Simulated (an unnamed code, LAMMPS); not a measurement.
# Relaxing free surface of aqueous Na+ and formate, 1.1 mol of salt per kg of water, from a frame at 300 K (158 atoms)

Aim: bring free surface of aqueous Na+ and formate, 1.1 mol of salt per kg of water, from a frame at 300 K (158 atoms) to a nearby minimum of the energy and see what moves.

Program: the unnamed code. Level of theory: Kohn-Sham DFT, revPBE+D3(BJ), PAW (set soft_2), plane waves. Results are calculated unless marked as measured.

## 1. The starting structure

The cell holds 158 atoms: 53 O, 1 C, 103 H and 1 Na. Cell: a = 11.989 Å, b = 11.989 Å, c = 22.940 Å, α = 90.0°, β = 90.0°, γ = 90.0°. 51 H2O, 1 Na+, 1 formate placed at random, at 1.04 g/cm³, as a film with 12 Å of vacuum; overlaps pushed apart, then 10 ps at 340 K with Joung-Cheatham ions (J. Phys. Chem. B 112, 9020 (2008)); MMFF94 bonds, angles, torsions, charges and radii (Halgren, J. Comput. Chem. 17, 490 (1996)) in harmonic and 12-6 forms; SPC/E water (Berendsen, Grigera and Straatsma, J. Phys. Chem. 91, 6269 (1987)). Snapshot after 20 ps at 300 K and fixed volume. Vacuum lies along c.

Before any run, some limits are plain. The network of contacts between molecules at the start is that of the classical potential that made the cell. Sampling is at Γ alone, for a cell whose shortest periodic width is 12 Å.

## 2. How the cell was made

A classical potential supplies the starting structure, since it reaches far longer times than DFT.

This step: classical MD, Joung-Cheatham ions (J. Phys. Chem. B 112, 9020 (2008)); MMFF94 bonds, angles, torsions, charges and radii (Halgren, J. Comput. Chem. 17, 490 (1996)) in harmonic and 12-6 forms; SPC/E water (Berendsen, Grigera and Straatsma, J. Phys. Chem. 91, 6269 (1987)) (LAMMPS 22 Jul 2025 - Update 4).

Input file in.lmp:

```
# free surface of aqueous Na+ and formate, 1.1 mol of salt per kg of water
units real
atom_style full
boundary p p p
bond_style harmonic
angle_style harmonic
dihedral_style opls
improper_style harmonic
special_bonds lj 0 0 0.5 coul 0 0 0.75
read_data data.lmp
neigh_modify delay 0 every 1 check yes one 4000
comm_modify cutoff 12.0
timestep 0.5
thermo_style custom step time temp pe press density
thermo_modify norm yes
# push overlapping molecules apart
pair_style soft 2.6
pair_coeff * * 0.0
variable a equal ramp(1,60)
fix ad all adapt 1 pair soft a * * v_a
velocity all create 340 302977 mom yes dist gaussian
fix lim all nve/limit 0.03
fix lan all langevin 340 340 50 302978 zero yes
thermo 1000
run 3000 post no
unfix ad
pair_style lj/cut/coul/long 9.0
pair_modify mix arithmetic
pair_coeff 1 1 0.0763 3.0960   # O
pair_coeff 2 2 0.0678 3.4070   # C
pair_coeff 3 3 0.0216 2.5400   # H
pair_coeff 4 4 0.1553 3.1660   # O
pair_coeff 5 5 0.0000 1.0000   # H
pair_coeff 6 6 0.3526 2.1595   # Na
# [... 19 lines left out ...]
compute msd all msd com yes
thermo 5000
fix md all nvt temp 300 300 100
run 20000 post no
print "== T300: mean square displacement over the hold $(c_msd[4]:%.2f) A^2"
unfix md
uncompute msd
write_dump all custom T300.dump id type xs ys zs modify sort id
```

Launch:

```console
lmp -in in.lmp -log none -nocite
```

Numbers of over 12 decimals in the logs are rounded to 6 here.

The log of the run:

```text
LAMMPS (22 Jul 2025 - Update 4)
Reading data file ...
  orthogonal box = (0 0 0) to (11.98938 11.98938 22.93968)
  158 atoms
  orthogonal box = (0 0 0) to (11.98938 11.98938 22.93968)
  105 bonds
  54 angles
  1 impropers
   Step          Time           Temp          PotEng         Press         Density
         0   0              340            0.19705826     3909.141       0.49691829
      1000   500            344.29001      0.41150409     6775.0664      0.49691829
      2000   1000           342.74318      0.42764        8005.4612      0.49691829
      3000   1500           310.69281      0.36518129     7084.3224      0.49691829
PPPM initialization ...
  G vector (1/distance) = 0.29774879
  grid = 8 8 12
  estimated relative force accuracy = 5.8308873e-05
   Step          Time           Temp          PotEng         Press         Density
[... 14 lines left out ...]
      2000   1000           303.57407     -4.0185848     -829.61835      0.49691829
   Step          Time           Temp          PotEng         Press         Density
      2000   1000           449.63329     -4.4599204     -2678.7189      0.49691829
[... 5 lines left out ...]
   Step          Time           Temp          PotEng         Press         Density
[... 4 lines left out ...]
   Step          Time           Temp          PotEng         Press         Density
[... 2 lines left out ...]
     25000   24000          310.75857     -4.603569      -907.29675      0.49691829
     30000   29000          332.03813     -4.5067246     -1221.0945      0.49691829
     35000   34000          333.57039     -4.6594164     -126.39104      0.49691829
     37000   36000          318.1863      -4.5975471      716.03013      0.49691829
== T300: mean square displacement over the hold 38.01 A^2
```

The input also reads data.lmp (atoms, bonds and types; not printed here).

## 3. Single point at the start

The forces at the start show how far the geometry lies from a minimum of this functional.

Input file input.yaml:

```yaml
crystal:
  lattice:
    - [11.98938, 0.0, 0.0]
    - [0.0, 11.98938, 0.0]
    - [0.0, 0.0, 22.93968]
  atoms:
    - { symbol: O, position: [0.32465, 0.42708, 0.37669] }
    - { symbol: C, position: [0.40547, 0.38991, 0.34522] }
    - { symbol: O, position: [0.49573, 0.35359, 0.36464] }
    - { symbol: H, position: [0.39568, 0.39347, 0.2964] }
    - { symbol: O, position: [0.81226, 0.99353, 0.6267] }
    - { symbol: H, position: [0.8506, 0.9862, 0.58817] }
    - { symbol: H, position: [0.86556, 0.97405, 0.65864] }
    - { symbol: O, position: [0.3114, 0.30393, 0.52108] }
    - { symbol: H, position: [0.38874, 0.30633, 0.50481] }
    - { symbol: H, position: [0.31484, 0.30689, 0.5646] }
    - { symbol: O, position: [0.56296, 0.85111, 0.40294] }
    - { symbol: H, position: [0.49455, 0.89813, 0.40719] }
    - { symbol: H, position: [0.56435, 0.79342, 0.43441] }
    - { symbol: O, position: [0.39366, 0.95635, 0.69326] }
    - { symbol: H, position: [0.35093, 0.01461, 0.67148] }
    - { symbol: H, position: [0.46576, 0.9414, 0.67279] }
    - { symbol: O, position: [0.487, 0.13681, 0.5573] }
    - { symbol: H, position: [0.55252, 0.16162, 0.58096] }
    - { symbol: H, position: [0.48891, 0.17424, 0.51836] }
    - { symbol: O, position: [0.64653, 0.55634, 0.34419] }
    - { symbol: H, position: [0.59146, 0.61302, 0.33025] }
    - { symbol: H, position: [0.6079, 0.5009, 0.36974] }
    - { symbol: O, position: [0.37472, 0.9746, 0.4328] }
    - { symbol: H, position: [0.31895, 0.93685, 0.40708] }
    - { symbol: H, position: [0.39415, 0.0491, 0.41605] }
    - { symbol: O, position: [0.82324, 0.23253, 0.39876] }
    - { symbol: H, position: [0.80318, 0.20828, 0.35839] }
    - { symbol: H, position: [0.8203, 0.31575, 0.4012] }
    - { symbol: O, position: [0.53804, 0.70355, 0.4902] }
    - { symbol: H, position: [0.48287, 0.64287, 0.48227] }
    - { symbol: H, position: [0.55552, 0.7055, 0.53281] }
    - { symbol: O, position: [0.52192, 0.29887, 0.4717] }
    [... 120 atom lines left out ...]
    - { symbol: H, position: [0.84728, 0.83724, 0.27812] }
    - { symbol: H, position: [0.95361, 0.8477, 0.23397] }
    - { symbol: O, position: [0.6697, 0.20403, 0.6235] }
    - { symbol: H, position: [0.71783, 0.26854, 0.61206] }
    - { symbol: H, position: [0.71626, 0.13501, 0.62607] }
    - { symbol: Na, position: [0.02687, 0.26653, 0.41573] }
kpoints:
  mp_grid: { grid: [1, 1, 1] }
hamiltonian:
  xc: revpbe
  dispersion: d3bj
scf:
  occupations: { method: gaussian, width: 0.05 }
output:
  forces: true
  populations: true
  dos:
    method: { smearing: { sigma: 0.15 } }
    de: 0.1
    projected: { site_lists: { C: [C], H: [H], Na: [Na], O: [O] } }
  eigenvalues: true
```

Launch:

```console
dft run input.yaml --threads 4 --pin off --max-ram 8192MiB --backend cpu --events-out ev --progress --plain --runs-dir out
```

The log of the run:

```text
Engine: dft, aarch64-unknown-linux-gnu
Pseudopotentials: kind: paw
Pseudopotential: O, paw, valence charge 6, recommended cutoff 420 eV (normal), O.paw
Pseudopotential: C, paw, valence charge 4, recommended cutoff 420 eV (normal), C.paw
Pseudopotential: H, paw, valence charge 1, recommended cutoff 420 eV (normal), H.paw
Pseudopotential: Na, paw, valence charge 9, recommended cutoff 420 eV (normal), Na.paw
Functional definition: revPBE
  parameter kappa = 1.245
  parameter beta = 0.066725
  exchange = pbe_x(kappa = kappa, mu = beta*pi^2/3)
  correlation = pbe_c(beta = beta)
Crystal: 158 atoms, lattice volume = 3297.470 Å³
Basis set: ecut = 420 eV, 64405 PW (Γ), exchange–correlation on 162×162×320 points (8 copies of the dense FFT grid, shifted against one another)
Bands: 375, of which v1, the nominal top of the filled ones, is band 217 counted from 1 (216 counted from 0)
Symmetry: 1 space group operations
Space group: P1 (ITA 1), of the structure as read, at distance tolerance 1.5e-4 Å
k-points: 1
Non-local potential: O, projectors of the file, l = 0: 2, l = 1: 2, l = 2: 1
Non-local potential: C, projectors of the file, l = 0: 2, l = 1: 2, l = 2: 1
Non-local potential: H, projectors of the file, l = 0: 2, l = 1: 1
Non-local potential: Na, projectors of the file, l = 0: 3, l = 1: 2, l = 2: 1
PAW form: soft (Blöchl's): semilocal exchange-correlation on the pseudo side does not see the compensation charge
PAW frozen core: O, regenerated for the run's functional, and the local potential with it (the file was generated under x = pbe(κ = 0.804, μ = 0.219515), c = pbe(β = 0.066725))
PAW frozen core: C, regenerated for the run's functional, and the local potential with it (the file was generated under x = pbe(κ = 0.804, μ = 0.219515), c = pbe(β = 0.066725))
PAW frozen core: Na, regenerated for the run's functional, and the local potential with it (the file was generated under x = pbe(κ = 0.804, μ = 0.219515), c = pbe(β = 0.066725))
PAW one-centre angular grid: O, 110 points (default); XC on 64 Gauss nodes
PAW one-centre angular grid: C, 110 points (default); XC on 64 Gauss nodes
PAW one-centre angular grid: H, 110 points (default); XC on 64 Gauss nodes
PAW one-centre angular grid: Na, 110 points (default); XC on 64 Gauss nodes
Initial density: superposition of atomic densities (neutral atoms: chi_scale 0, normalization atom), corrected by the library's trained network
Initial wavefunctions: pseudopotential atomic-orbital guess
Functional: x = revpbe(κ = 1.245, μ = 0.219515), c = pbe(β = 0.066725)
SCF iter   1: F=—  HF=-33556.085562 eV  |F-HF|=—  |Δ(HF+E_count)|=         —  Δρ=2.98e-3  dr2=3.58e-1  ethr=1.77e-3  ⟨swp⟩=6.0  Hψ=1731  notcnv=0  defer=90
preconditioner: auto → Resta (q_TF=auto, 1.946 Å⁻¹)  ε∞=1.7  [insulator: Δε(μ)=4.464 eV  Ē_g=16.564 eV  σ=0.050 eV  W_gap=1.00  n_scr=402 (ndim 8)  ℏωp=13.4 eV  f_vac=0.585  D(μ)=0.00/eV (n_scr^D=0)  ε∞_Penn≈1.7  vacuum switching on, ρ_ref=2.0e-2 e/Å³]
SCF iter   2: F=—  HF=-33555.913574 eV  |F-HF|=—  |Δ(HF+E_count)|=   1.72e-1  Δρ=1.55e-3  dr2=6.07e-2  ethr=8.24e-5  ⟨swp⟩=2.0  Hψ=592  notcnv=0  defer=153
SCF iter   3: F=—  HF=-33555.890093 eV  |F-HF|=—  |Δ(HF+E_count)|=   2.35e-2  Δρ=7.89e-4  dr2=1.84e-2  ethr=1.40e-5  ⟨swp⟩=2.0  Hψ=443  notcnv=0  defer=153
SCF iter   4: F=—  HF=-33555.887096 eV  |F-HF|=—  |Δ(HF+E_count)|=   3.00e-3  Δρ=2.84e-4  dr2=2.22e-3  ethr=4.24e-6  ⟨swp⟩=3.0  Hψ=520  notcnv=0  defer=153
SCF iter   5: F=—  HF=-33555.887100 eV  |F-HF|=—  |Δ(HF+E_count)|=   3.62e-6  Δρ=1.23e-4  dr2=3.94e-4  ethr=5.11e-7  ⟨swp⟩=3.0  Hψ=644  notcnv=0  defer=153
SCF iter   6: F=—  HF=-33555.887116 eV  |F-HF|=—  |Δ(HF+E_count)|=   1.59e-5  Δρ=3.11e-5  dr2=1.69e-5  ethr=9.08e-8  ⟨swp⟩=2.0  Hψ=436  notcnv=0  defer=153
SCF iter   7: F=—  HF=-33555.889000 eV  |F-HF|=—  |Δ(HF+E_count)|=   1.88e-3  Δρ=1.03e-5  dr2=2.02e-6  ethr=3.90e-9  ⟨swp⟩=2.0  Hψ=439  notcnv=0  defer=153
SCF iter   8: F=—  HF=-33555.889003 eV  |F-HF|=—  |Δ(HF+E_count)|=   2.23e-6  Δρ=2.98e-6  dr2=1.57e-7  ethr=4.65e-10  ⟨swp⟩=2.0  Hψ=438  notcnv=0  defer=153
SCF iter   9: F=-33555.889003 eV  HF=-33555.889003 eV  |F-HF|=1.53e-8  |Δ(HF+E_count)|=   2.24e-7  Δρ=9.83e-7  dr2=1.85e-8  ethr=2.30e-11  ⟨swp⟩=19.0  Hψ=2742  notcnv=0
SCF 1 converged in 9 iterations: F = -33555.889003 eV  dr2 = 1.85e-8
  greatest PAW one-centre occupation: 0.999 electrons in one spin orbital (limit 2), on the Na atom at site 157 (counted from 0), in its partial waves of l = 0
SCF converged after 9 iterations
Free energy (F): -33555.889003 eV
Harris-Foulkes:  -33555.889003 eV  (|F-HF|=1.53e-8)
Internal energy: -33555.889003 eV  (E = F + TS)
E sigma→0 (E₀):  -33555.889003 eV
Fermi energy:    -1.984436 eV
--- Per-component energies (eV) ---
  E_band       = -5113.662238
  E_kinetic    = 10901.088604
  E_local      = -169170.091899  (includes V_loc(G=0)·N_el)
  E_nonlocal   = 2828.590759
  E_hartree    = 79291.778846
  E_xc         = -4903.612841
  E_vxc        = -6243.053467  (∫ρ·V_xc dr)
  E_paw        = -8875.557534  (= ΣΔE_a)
  E_vpaw       = -2013.772286  (= ΣTr[D̂ρ^β])
  E_aug_tail   = 0.010711  (compensation charges beyond the density's cutoff)
  E_ewald      = 56382.949796
  E_disp       = -10.195643  (pairwise vdW)
  E_core_change = -0.849803  (= ΣΔE_core)
  E_smearing   = -0.000000  (= −TS)
  E_closure    = 0.000000  (closes the sum)
  Σ components = -33555.889003   (vs F -33555.889003, Δ=0.00e0)
--- Forces (eV/Å), atoms counted from 1 ---
  atom   1  O      1.08442773    -0.92358921    -1.18290214
  atom   2  C     -1.93379879     1.02517002    -0.25574773
  atom   3  O      0.60765920     0.43280075     0.49151969
  atom   4  H     -0.09469725    -0.06455470     0.48457637
  atom   5  O     -0.20365965     0.25335851    -0.75007599
  atom   6  H     -0.39546319    -0.08359926     1.49489531
  atom   7  H      0.04360140    -0.02028062    -1.03966573
  atom   8  O     -0.22786174    -0.11532569     1.09414434
  atom   9  H     -0.14425126     0.04754838     0.43339821
  atom  10  H      0.42915738    -0.30026993    -1.32240751
  atom  11  O      0.00541833     0.00605761    -0.53930433
  atom  12  H      0.07230100    -0.40176705     0.83979573
  atom  13  H     -0.47732046     0.21740723     0.15509758
  atom  14  O      0.05141557     0.03625554    -0.08230001
[...]
atom 157  H     -0.16790376     1.15019920    -0.13776758
  atom 158  Na     0.11222070     0.04220048    -0.15787931
  max |Σ_I F_I| component: 1.05e-4 eV/Å
--- Band table (eV) ---
  k-point 0: bands = ["-52.5575", "-25.5234", "-24.4102", "-24.3822", [... 359 levels ...], "7.1315", "7.1454", "7.1501", "7.1665", "7.1992", "7.2242", "7.2527", "7.2811", "7.3216", "7.3294", "7.3493", "7.3749"]
--- Löwdin populations: 158 sites ---
  site symbol       q [e]
     0      O      6.4517
     1      C      3.5521
     2      O      6.4160
[...]
157     Na      8.2113
  spilling = 0.011212 (of n_electrons = 434.000000)
```

The job ended after 81 s (4 threads of Arm Neoverse N1, shared host; peak memory 3.6 GiB).

The run gave:

- free energy: -33555.8890 eV
- free energy per atom: -212.3790 eV/atom
- SCF cycles: 9
- r.m.s. force component: 0.6047 eV/Å
- longest force: 2.204 eV/Å
- Fermi energy: -1.984 eV
- gap (highest filled to lowest empty level): 4.225 eV
- spilling of the projection: 0.01121

The r.m.s. force component of 0.60 eV/Å sets the starting point.

Length of the force by element:

```csv
element,coordination,atoms,mean length of the force (eV/Å),spread,least,most
C,all,1,2.20,0,2.20,2.20
H,all,103,1.04,0.359,0.163,1.66
Na,all,1,0.198,0,0.198,0.198
O,all,53,0.826,0.382,0.104,1.85
```

[end of part 1 of 3]

[Logs are printed without paths, hosts, clocks, repeated set-up lines and the standing remarks that a program may print on its own settings, such as how far it seeks lower states.]

[Hosts, paths, dates, database ids (printed as entryN), source tags and the programs' standing remarks are cut or masked in the printed files.]

[The MMFF94 radii named for the starting cell were scaled by 0.96; in molecules described by MMFF94, hydrogen bound to N, O or S took a small fixed 12-6 site in their place.]
